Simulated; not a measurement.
TePdS (model structure): absorbance of the free sheet against photon energy.

Computed with an electronic-structure code: DFT, r2SCAN, plane-wave PAW, default files, scalar-relativistic, independent-particle optical response without local fields. Run with response mesh 15×15×1, line width 0.1 eV, cutoff 500 eV, fixed occupations, geometry relaxed. Values taken over the cell's volume include its vacuum. Excitons and phonon-assisted transitions are missing, and so are local fields; r2SCAN gaps are as a rule too small, which pulls the onset down and the polarisability up.

The absorbance of the free sheet, E ∥ x or y has structure finer than the step of the table below, so its rows give means over 0.25 eV, whole bins alone (the curve runs from 0 to 10 eV). Peaks (eV: height): 1.350: 15.2, 2.700: 13.9, 4.400: 5.97, 4.950: 5.60, 6.850: 12.7, 7.900: 12.6.

Table of absorbance of the free sheet, E ∥ x or y by photon energy; means over each step:

| photon energy (eV) | absorbance of the free sheet, E ∥ x or y (%) |
| --- | --- |
| 0.50 | 8.4e-5 |
| 0.75 | 0.911 |
| 1.00 | 10.1 |
| 1.25 | 13.8 |
| 1.50 | 14.5 |
| 1.75 | 12.1 |
| 2.00 | 10.5 |
| 2.25 | 11.3 |
| 2.50 | 12.5 |
| 2.75 | 13.5 |
| 3.00 | 10.2 |
| 3.25 | 7.26 |
| 3.50 | 6.10 |
| 3.75 | 5.07 |
| 4.00 | 4.72 |
| 4.25 | 4.81 |
| 4.50 | 5.40 |
| 4.75 | 4.09 |
| 5.00 | 4.99 |
| 5.25 | 3.62 |
| 5.50 | 4.57 |
| 5.75 | 4.00 |
| 6.00 | 3.71 |
| 6.25 | 5.41 |
| 6.50 | 6.74 |
| 6.75 | 11.0 |
| 7.00 | 10.1 |
| 7.25 | 8.34 |
| 7.50 | 8.88 |
| 7.75 | 10.4 |
| 8.00 | 11.3 |
| 8.25 | 8.60 |
| 8.50 | 6.71 |
| 8.75 | 6.69 |
| 9.00 | 6.24 |
| 9.25 | 7.00 |
| 9.50 | 7.60 |
| 9.75 | 8.35 |

What does this show?

Light drives vertical transitions, so the absorption sets in only above the least direct gap, 0.94 eV, apart from the broadening. The most distinct maxima of the absorbance of the free sheet, E ∥ x or y lie at 1.35, 2.70, 4.40, 6.85 and 7.90 eV, the highest at 1.35 eV. It passes 3 % of its top at 0.8 eV.

Measured cost: 44 s on 4 threads of Intel Xeon 6975P-C (Granite Rapids), shared host (SCF and optical response, r2SCAN, TePdS, 3 atoms, k-mesh 8×8×1, cutoff 500 eV, dense mesh 15×15×1).

[Hosts, paths, dates, database ids (printed as entryN), source tags and the programs' standing remarks are cut or masked in the printed files.]
